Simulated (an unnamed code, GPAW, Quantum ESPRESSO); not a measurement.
# Monolayer T-MnO2: surface electronic structure, part 4 of 8

Wanted: the bands by layer, the work function or ionisation potential, and valence spectra of monolayer T-MnO2.

unnamed code, Quantum ESPRESSO 7.5 and GPAW 26.7.0; DFT, LDA+U, plane-wave PAW, default files, scalar-relativistic (the session's first sound run).

So far, gap on the k-mesh (eV): step 3 (relaxation) 2.30; step 4 (layer-resolved bands, DOS and potential) 2.26.

### Step 5. Quantum ESPRESSO: self-consistent run

This step: DFT, LDA+U, plane waves, ultrasoft GBRV pseudopotentials, scalar-relativistic (Quantum ESPRESSO 7.5).

The main run's cell is run in Quantum ESPRESSO, with other potentials, to see which digits hang on the program.

scf.in reads:

```
&control
  calculation = 'scf'
  prefix = 'pes'
  outdir = './tmp'
  pseudo_dir = './pp'
  tprnfor = .true.
/
&system
  ibrav = 0
  nat = 3
  ntyp = 2
  ecutwfc = 40.0
  ecutrho = 200.0
  occupations = 'smearing'
  nbnd = 23
  smearing = 'fd'
  degauss = 0.00367
  nspin = 2
  starting_magnetization(2) = 0.267
/
&electrons
  conv_thr = 3e-09
  mixing_beta = 0.3
  electron_maxstep = 120
  mixing_mode = 'local-TF'
/
ATOMIC_SPECIES
O 15.9990 o_lda_v1.2.uspp.F.UPF
Mn 54.9380 mn_lda_v1.5.uspp.F.UPF
CELL_PARAMETERS angstrom
 2.855588703 -0.000000000 0.000000000
 -1.427794351 2.473012359 0.000000000
 0.000000000 0.000000000 16.900549744
ATOMIC_POSITIONS crystal
O 0.000000000 0.000000000 0.555051244
Mn 0.333333333 0.666666667 0.500000000
O 0.666666667 0.333333333 0.444948756
K_POINTS automatic
18 18 1 0 0 0
HUBBARD (ortho-atomic)
U Mn-3d 3.9
```

Run with:

```bash
OMP_NUM_THREADS=1 mpirun -n 8 pw.x -nk 8 -in scf.in > scf.out
```

What it wrote:

```text
Program PWSCF v.7.5 starts

     This program is part of the open-source Quantum ESPRESSO suite
     for quantum simulation of materials; please cite
         "P. Giannozzi et al., J. Phys.:Condens. Matter 21 395502 (2009);
         "P. Giannozzi et al., J. Phys.:Condens. Matter 29 465901 (2017);
         "P. Giannozzi et al., J. Chem. Phys. 152 154105 (2020);
          URL
     in publications or presentations arising from this work. More details at

     Parallel version (MPI & OpenMP), running on       8 processor cores
     Number of MPI processes:                 8
     Threads/MPI process:                     1

     MPI processes distributed on     1 nodes
     4034 MiB available memory on the printing compute node when the environment starts

     Current dimensions of program PWSCF are:
     Max number of different atomic species (ntypx) = 10
     Max number of k-points (npk) =  40000
     Max angular momentum in pseudopotentials (lmaxx) =  4
     Message from routine setup:
     using ibrav=0 with symmetry is DISCOURAGED, use correct ibrav instead

     K-points division:     npool     =       8
     Subspace diagonalization in iterative solution of the eigenvalue problem:
     a serial algorithm will be used

     G-vector sticks info
     --------------------
     sticks:   dense  smooth     PW     G-vecs:    dense   smooth      PW
     Sum         397     313     97                38351    27465    4801

     Using Slab Decomposition

     bravais-lattice index     =            0
     lattice parameter (alat)  =       5.3963  a.u.
     unit-cell volume          =     805.4144 (a.u.)^3
     number of atoms/cell      =            3
     number of atomic types    =            2
     number of electrons       =        27.00
     number of Kohn-Sham states=           23
     kinetic-energy cutoff     =      40.0000  Ry
     charge density cutoff     =     200.0000  Ry
     scf convergence threshold =      3.0E-09
     mixing beta               =       0.3000
     number of iterations used =            8  local-TF  mixing
     Exchange-correlation=  SLA  PZ   NOGX NOGC
                           (   1   1   0   0   0   0   0)
     Hubbard projectors: ortho-atomic
     Hubbard parameters of DFT+U (Dudarev formulation) in eV:
     U(Mn-3d) =  3.9000

     Internal variables: lda_plus_u =T, lda_plus_u_kind = 0

     Internal variables: orbital_resolved =F, hub_pot_fix =F, apply_U = F

     celldm(1)=   5.396281  celldm(2)=   0.000000  celldm(3)=   0.000000
     celldm(4)=   0.000000  celldm(5)=   0.000000  celldm(6)=   0.000000

     crystal axes: (cart. coord. in units of alat)
               a(1) = (   1.000000  -0.000000   0.000000 )
               a(2) = (  -0.500000   0.866025   0.000000 )
               a(3) = (   0.000000   0.000000   5.918412 )

     reciprocal axes: (cart. coord. in units 2 pi/alat)
               b(1) = (  1.000000  0.577350 -0.000000 )
               b(2) = (  0.000000  1.154701 -0.000000 )
               b(3) = ( -0.000000 -0.000000  0.168964 )

     PseudoPot. # 1 for O  read from file:
     ./pp/o_lda_v1.2.uspp.F.UPF
     Pseudo is Ultrasoft + core correction, Zval =  6.0
     Generated by new atomic code, or converted to UPF format
     Using radial grid of  737 points,  5 beta functions with:
                l(1) =   0
                l(2) =   0
                l(3) =   1
                l(4) =   1
                l(5) =   2
     Q(r) pseudized with  8 coefficients,  rinner =    0.900   0.900   0.900
                                                       0.900   0.900

     PseudoPot. # 2 for Mn read from file:
     ./pp/mn_lda_v1.5.uspp.F.UPF
     Pseudo is Ultrasoft + core correction, Zval = 15.0
     Generated by new atomic code, or converted to UPF format
     Using radial grid of  859 points,  6 beta functions with:
                l(1) =   0
                l(2) =   0
                l(3) =   1
                l(4) =   1
                l(5) =   2
                l(6) =   2
     Q(r) pseudized with  8 coefficients,  rinner =    0.950   0.950   0.950
                                                       0.950   0.950

     atomic species   valence    mass     pseudopotential
     O                 6.00    15.99900     O ( 1.00)
     Mn               15.00    54.93800     Mn( 1.00)

     Starting magnetic structure
     atomic species   magnetization
     O               0.000
     Mn              0.267

     12 Sym. Ops., with inversion, found ( 6 have fractional translation)

   Cartesian axes

     site n.     atom                  positions (alat units)
         1        O      tau(   1) = (   0.0000000   0.0000000   3.2850218  )
         2        Mn     tau(   2) = (  -0.0000000   0.5773503   2.9592059  )
         3        O      tau(   3) = (   0.5000000   0.2886751   2.6333899  )

     number of k points=    37  Fermi-Dirac smearing, width (Ry)=  0.0037
                       cart. coord. in units 2pi/alat
        k(    1) = (   0.0000000   0.0000000   0.0000000), wk =   0.0030864
        k(    2) = (   0.0000000   0.0641500   0.0000000), wk =   0.0185185
        k(    3) = (   0.0000000   0.1283001   0.0000000), wk =   0.0185185
        k(    4) = (   0.0000000   0.1924501   0.0000000), wk =   0.0185185
        k(    5) = (   0.0000000   0.2566001   0.0000000), wk =   0.0185185
        k(    6) = (   0.0000000   0.3207501   0.0000000), wk =   0.0185185
        k(    7) = (   0.0000000   0.3849002   0.0000000), wk =   0.0185185
        k(    8) = (   0.0000000   0.4490502   0.0000000), wk =   0.0185185
        k(    9) = (   0.0000000   0.5132002   0.0000000), wk =   0.0185185
        k(   10) = (   0.0000000  -0.5773503   0.0000000), wk =   0.0092593
        k(   11) = (   0.0555556   0.0962250   0.0000000), wk =   0.0185185
        k(   12) = (   0.0555556   0.1603751   0.0000000), wk =   0.0370370
        k(   13) = (   0.0555556   0.2245251   0.0000000), wk =   0.0370370
        k(   14) = (   0.0555556   0.2886751   0.0000000), wk =   0.0370370
        k(   15) = (   0.0555556   0.3528252   0.0000000), wk =   0.0370370
        k(   16) = (   0.0555556   0.4169752   0.0000000), wk =   0.0370370
[...]
k(   30) = (   0.1666667   0.5452753   0.0000000), wk =   0.0370370
        k(   31) = (   0.2222222   0.3849002   0.0000000), wk =   0.0185185
        k(   32) = (   0.2222222   0.4490502   0.0000000), wk =   0.0370370
        k(   33) = (   0.2222222   0.5132002   0.0000000), wk =   0.0370370
        k(   34) = (   0.2222222   0.5773503   0.0000000), wk =   0.0185185
[...]
Tr[ns(  2)] (up, down, total) =   4.10761  0.95886  5.06647
     Atomic magnetic moment for atom   2 =   3.14876
     SPIN  1
     eigenvalues:
[...]
eigenvectors (columns):
[...]
occupation matrix ns (before diag.):
[...]
SPIN  2
     eigenvalues:
[...]
eigenvectors (columns):
[...]
-0.000  0.410  0.542  0.721  0.133
      -0.000  0.442  0.585 -0.668 -0.123
      -0.000  0.585 -0.442 -0.123  0.668
     occupation matrix ns (before diag.):
       0.106  0.000 -0.000  0.000  0.000
       0.000  0.221  0.000 -0.000 -0.103
      -0.000  0.000  0.221 -0.103  0.000
       0.000 -0.000 -0.103  0.205 -0.000
       0.000 -0.103  0.000 -0.000  0.205

     Number of occupied Hubbard levels =    5.0665

 ------ SPIN UP ------------

          k = 0.0000 0.0000 0.0000 (  3509 PWs)   bands (ev):

   -84.9485 -53.9586 -53.9586 -53.9437 -22.9855 -20.5230 -10.6528 -10.3217
   -10.3217  -7.8612  -7.8612  -5.3667  -4.9636  -4.9636  -4.6326  -0.9255
    -0.9255   3.0271   3.5905   3.7799   5.2136   5.5606   6.8127

          k = 0.0000 0.0642 0.0000 (  3507 PWs)   bands (ev):

   -84.9478 -53.9638 -53.9598 -53.9428 -22.9416 -20.5375 -10.6092 -10.3453
   -10.2767  -7.9133  -7.9055  -5.2885  -5.1474  -4.9434  -4.5508  -1.0432
    -0.9527   3.1222   3.6639   3.8702   5.2941   5.6575   6.9438

          k = 0.0000 0.1283 0.0000 (  3499 PWs)   bands (ev):

   -84.9460 -53.9788 -53.9631 -53.9404 -22.8137 -20.5794 -10.4955 -10.3927
   -10.1446  -8.0524  -8.0407  -5.4739  -5.0824  -4.9046  -4.4913  -1.3581
    -1.0230   3.3933   3.8803   4.1362   5.5226   5.9434   7.3104

          k = 0.0000 0.1925 0.0000 (  3469 PWs)   bands (ev):

   -84.9432 -54.0015 -53.9683 -53.9368 -22.6125 -20.6440 -10.5266 -10.2409
    -9.9350  -8.2646  -8.2373  -5.7820  -4.8988  -4.8263  -4.5314  -1.7674
    -1.1081   3.8127   4.2318   4.5624   5.8770   6.4002   7.8443

          k = 0.0000 0.2566 0.0000 (  3469 PWs)   bands (ev):

   -84.9399 -54.0293 -53.9746 -53.9322 -22.3559 -20.7239 -10.6475  -9.9555
    -9.6707  -8.5385  -8.4155  -5.9985  -4.9788  -4.6936  -4.6339  -2.1177
    -1.1743   4.3617   4.7107   5.1268   6.3447   6.9945   8.4693

          k = 0.0000 0.3208 0.0000 (  3455 PWs)   bands (ev):

   -84.9365 -54.0587 -53.9812 -53.9274 -22.0690 -20.8097 -10.8226  -9.6118
    -9.4127  -8.7683  -8.5073  -6.1102  -5.1751  -4.9952  -4.6291  -2.2514
    -1.2006   5.0300   5.3106   5.8131   6.9216   7.6805   9.1327

          k = 0.0000 0.3849 0.0000 (  3434 PWs)   bands (ev):

   -84.9334 -54.0861 -53.9875 -53.9228 -21.7840 -20.8906 -11.0627  -9.2870
    -9.2372  -8.8605  -8.3808  -6.1488  -5.4859  -5.4323  -4.7971  -2.1596
    -1.1890   5.7938   6.0322   6.6127   7.6054   8.3942   9.7935

          k = 0.0000 0.4491 0.0000 (  3416 PWs)   bands (ev):

   -84.9310 -54.1084 -53.9925 -53.9191 -21.5391 -20.9561 -11.3233  -9.3042
    -8.8963  -8.7771  -8.0328  -6.2487  -5.8819  -5.8047  -5.0537  -1.9801
    -1.1580   6.5854   6.8948   7.5181   8.3786   8.9964  10.2469

          k = 0.0000 0.5132 0.0000 (  3396 PWs)   bands (ev):

[...]
-1.1292   7.3067   7.8747   8.4733   8.9633   9.4879   9.8645

          k = 0.0000-0.5774 0.0000 (  3408 PWs)   bands (ev):

[...]
-1.1179   7.6859   8.7024   8.7104   9.1309   9.6659   9.8676

          k = 0.0556 0.0962 0.0000 (  3505 PWs)   bands (ev):

[...]
-1.0130   3.3052   3.8088   4.0485   5.4484   5.8490   7.1927

          k = 0.0556 0.1604 0.0000 (  3478 PWs)   bands (ev):

[...]
-1.1154   3.6500   4.0928   4.3950   5.7392   6.2213   7.6432

          k = 0.0556 0.2245 0.0000 (  3466 PWs)   bands (ev):

[...]
-1.2115   4.1334   4.5082   4.8906   6.1500   6.7492   8.2227

          k = 0.0556 0.2887 0.0000 (  3454 PWs)   bands (ev):

[...]
-1.2663   4.7431   5.0477   5.5156   6.6733   7.3942   8.8680

          k = 0.0556 0.3528 0.0000 (  3445 PWs)   bands (ev):

[...]
-1.2717   5.4664   5.7063   6.2585   7.3066   8.1057   9.5385

          k = 0.0556 0.4170 0.0000 (  3426 PWs)   bands (ev):

[...]
-1.2444   6.2612   6.4945   7.1129   8.0448   8.7957  10.1418

          k = 0.0556 0.4811 0.0000 (  3412 PWs)   bands (ev):

[...]
------ SPIN DOWN ----------

[...]
k = 0.0000-0.5774 0.0000 (  3408 PWs)   bands (ev):

[...]
k = 0.1667 0.5453 0.0000 (  3427 PWs)   bands (ev):

[...]
0.8462   8.5207   8.8188   9.4608   9.7000  10.0385  10.5862

          k = 0.2222 0.3849 0.0000 (  3445 PWs)   bands (ev):

[...]
0.6111   6.7636   6.8431   7.5435   8.4949   9.4609  10.9139

          k = 0.2222 0.4491 0.0000 (  3434 PWs)   bands (ev):

[...]
0.6548   7.6343   7.6847   8.4591   9.3403  10.2161  11.1753

          k = 0.2222 0.5132 0.0000 (  3426 PWs)   bands (ev):

[...]
0.7053   8.5014   8.6640   9.4922  10.1705  10.3694  10.8096

          k = 0.2222 0.5774 0.0000 (  3422 PWs)   bands (ev):

   -81.3913 -50.7764 -50.7003 -50.3912 -21.0605 -21.0432  -9.2790  -8.7399
    -7.8961  -6.9128  -6.2824  -5.9049  -1.2864  -0.8565  -0.6511   0.5943
     0.7230   9.1644   9.5300   9.5521  10.0915  10.6083  10.7465

          k = 0.2778 0.4811 0.0000 (  3433 PWs)   bands (ev):

   -81.3918 -50.7671 -50.7050 -50.3919 -21.1564 -20.9761  -9.0358  -8.8138
    -8.1154  -6.8097  -6.4364  -5.7631  -1.2314  -0.8629  -0.6288   0.5993
     0.6243   8.4898   8.6016   9.4366  10.2361  10.8329  10.9397

          k = 0.2778 0.5453 0.0000 (  3432 PWs)   bands (ev):

   -81.3909 -50.7617 -50.7200 -50.3905 -21.0623 -21.0097  -9.0161  -8.8107
    -8.2683  -6.6765  -6.3086  -6.0392  -1.2938  -0.7878  -0.6396   0.5904
     0.6349   9.3196   9.5351  10.2887  10.4903  10.6249  11.2116

          k = 0.3333 0.5774 0.0000 (  3432 PWs)   bands (ev):

   -81.3906 -50.7427 -50.7427 -50.3900 -21.0240 -21.0240  -8.8342  -8.8341
    -8.5100  -6.4526  -6.2771  -6.2771  -1.3138  -0.6927  -0.6927   0.5994
     0.5994   9.7835  10.2139  10.2139  10.3512  11.4607  11.4607

     the Fermi energy is    -3.2599 ev

!    total energy              =    -275.62853484 Ry
     estimated scf accuracy    <          1.0E-09 Ry
     smearing contrib. (-TS)   =      -0.00000000 Ry
     internal energy E=F+TS    =    -275.62853484 Ry

     The total energy is F=E-TS. E is the sum of the following terms:
     one-electron contribution =   -1496.71920296 Ry
     hartree contribution      =     748.04562476 Ry
     xc contribution           =     -40.50676372 Ry
     ewald contribution        =     513.37444948 Ry
     Hubbard energy            =       0.17735760 Ry

     total magnetization       =     3.00 Bohr mag/cell
     absolute magnetization    =     3.42 Bohr mag/cell

     convergence has been achieved in  16 iterations

     negative rho (up, down):  2.885E-03 7.759E-04

     Forces acting on atoms (cartesian axes, Ry/au):

     atom    1 type  1   force =     0.00000000    0.00000000    0.00479515
     atom    2 type  2   force =     0.00000000    0.00000000    0.00000000
     atom    3 type  1   force =     0.00000000   -0.00000000   -0.00479515

     Total force =     0.006781     Total SCF correction =     0.000069

     XML data file, charge density, pseudopotentials, collected wavefunctions

     Called by init_run:

     Called by electrons:

     Called by c_bands:

     Called by *egterg:

     Called by h_psi:

     General routines

     Parallel routines

     Hubbard U routines

=------------------------------------------------------------------------------=
   JOB DONE.
=------------------------------------------------------------------------------=
```

Numbers from this step:

| Property | Result |
| --- | --- |
| free energy | -3750.1173 eV |
| Fermi energy | -3.260 eV |
| absolute magnetization | 3.42 μB |
| magnetization | 3 μB |
| site moments | -0.0855, 2.743, -0.0855 μB |
| gap on the k-mesh | 2.222 eV |

The cell carries a net spin moment of 3.00 μB and an absolute one of 3.42 μB.

### Step 6. Quantum ESPRESSO: planar potential

pp.x writes the bare plus Hartree potential and average.x takes its planar mean, whose flat part in the vacuum is the vacuum level.

pp.in reads:

```
&inputpp
  prefix = 'pes'
  outdir = './tmp'
  filplot = 'v.dat'
  plot_num = 11
/
```

average.in reads:

```
1
v.dat
1.0
400
3
3.779
```

Run with:

```bash
OMP_NUM_THREADS=1 pp.x -in pp.in > pp.out
OMP_NUM_THREADS=1 average.x < average.in > average.out
```

What it wrote:

```text
[banner, memory and clock lines left out]
Program POST-PROC v.7.5 starts

          URL

     ./tmp/pes.save/

     IMPORTANT: XC functional enforced from input :
     Exchange-correlation= PZ
                           (   1   1   0   0   0   0   0)
     Any further DFT definition will be discarded
     Please, verify this is what you really want

     G-vector sticks info

     Check: negative core charge=   -0.000018

     negative rho (up, down):  2.885E-03 7.759E-04

     Calling punch_plot, plot_num =  11
     Writing data to file  v.dat
     Message from routine chdens:
     namelist plot not found or invalid, exiting
```

Numbers from this step:

```yaml
ionisation_potential_upper_face: 8.670 eV
upper_vacuum_level_less_the_lowest_empty_level_kohn_sham_affinity: 6.447 eV
ionisation_potential_lower_face: 8.670 eV
```

From the valence-band maximum. The planar mean, electrostatic potential by z:

```tsv
z (Å)	planar mean, electrostatic potential (eV)
0	8.67
1	8.67
2	8.67
3	8.67
4	8.67
5	8.67
6	8.56
7	4.00
8	-12.5
9	-10.6
10	5.55
11	8.60
12	8.67
13	8.67
14	8.67
15	8.67
16	8.67
```

(Part 4 of 8 ends here.)

[Logs are printed without paths, hosts, clocks, repeated set-up lines and the standing remarks that a program may print on its own settings, such as how far it seeks lower states.]

[Hosts, paths, dates, database ids (printed as entryN), source tags and the programs' standing remarks are cut or masked in the printed files.]

[Maps of the electrostatic potential energy from the unnamed code leave out the sawtooth potential of an applied field or a dipole correction, so their vacuum need not be flat; work functions include it.]
